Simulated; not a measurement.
Computed results, one entry a study.

### NaTaSe2 (model structure): optical spectrum from first principles

Symmetry: R3m, No. 160, trigonal system. Conventional cell: a = 3.571 Å, b = 3.571 Å, c = 22.985 Å, α = 90.00°, β = 90.00°, γ = 120.00°. Ta has 6 Se at 2.64 Å nearest. Nearest to Se lie 3 Ta at 2.64 Å and 3 Na at 3.01 Å. Se has 3 Ta at 2.64 Å and 3 Na at 2.99 Å nearest. Na has 6 Se at 2.99 to 3.01 Å nearest. Farther neighbours and most contacts between anions are not listed.

```
Ta Se Na
1.0
     1.78536    1.03078    7.66177
    -1.78536    1.03078    7.66177
     0.00000   -2.06156    7.66177
Ta Se Na
1 2 1
Direct
  0.99849 0.99849 0.99849
  0.59313 0.59313 0.59313
  0.40371 0.40371 0.40371
  0.16466 0.16466 0.16466
```

- method: DFT, PBE, plane-wave PAW, default files, scalar-relativistic, independent-particle optical response without local fields (and 2 further levels or steps)
- program: unnamed code
- settings of one run: response mesh 14×14×14, line width 0.1 eV, carrier damping 0.1 eV, cutoff 420 eV, Fermi-Dirac occupations, smearing width 0.05 eV, geometry relaxed
- cost: 3 runs, 3.5 min in all on 4 threads of Intel Xeon 6975P-C (Granite Rapids), shared host (the runs of this entry)
- notes: The structure was built from a prototype and need not be the compound’s stable phase. The program’s warnings: optics on partly filled bands. The Fermi-Dirac width of 0.05 eV acts as an electron temperature of 580 K in the carriers’ term. In the base run ε includes the program’s bounded estimate of what the bands above those summed add. Along x the bare Drude plasma energy is 4.0 eV; Re ε first rises through zero at 2.25 eV, far lower, because interband transitions screen the carriers. Im ε is 4.9 there, so the loss peak at that energy is weak. The run has no spin polarisation; magnetic order or correlation, untested here, could change the spectrum. Spin-orbit coupling is left out although heavy atoms are present.
- gap on the path: 0 eV
- main peak of the optical conductivity above 1 eV, first axis: 6.43 eV
- Drude plasma energy, first axis: 4.04 eV
- centre of weight of the strongest loss peak in the window, first axis: 18.6 eV

At this level (PBE, independent particles) NaTaSe2 is a metal with a Drude plasma energy of 4.0 eV along x, 4.0 eV along y and 1.7 eV along z; it reflects 31 % at 550 nm for E ∥ x. The cell shrank by 1.1 % in volume.

[Logs are printed without paths, hosts, clocks, repeated set-up lines and the standing remarks that a program may print on its own settings, such as how far it seeks lower states.]

[Hosts, paths, dates, database ids (printed as entryN), source tags and the programs' standing remarks are cut or masked in the printed files.]
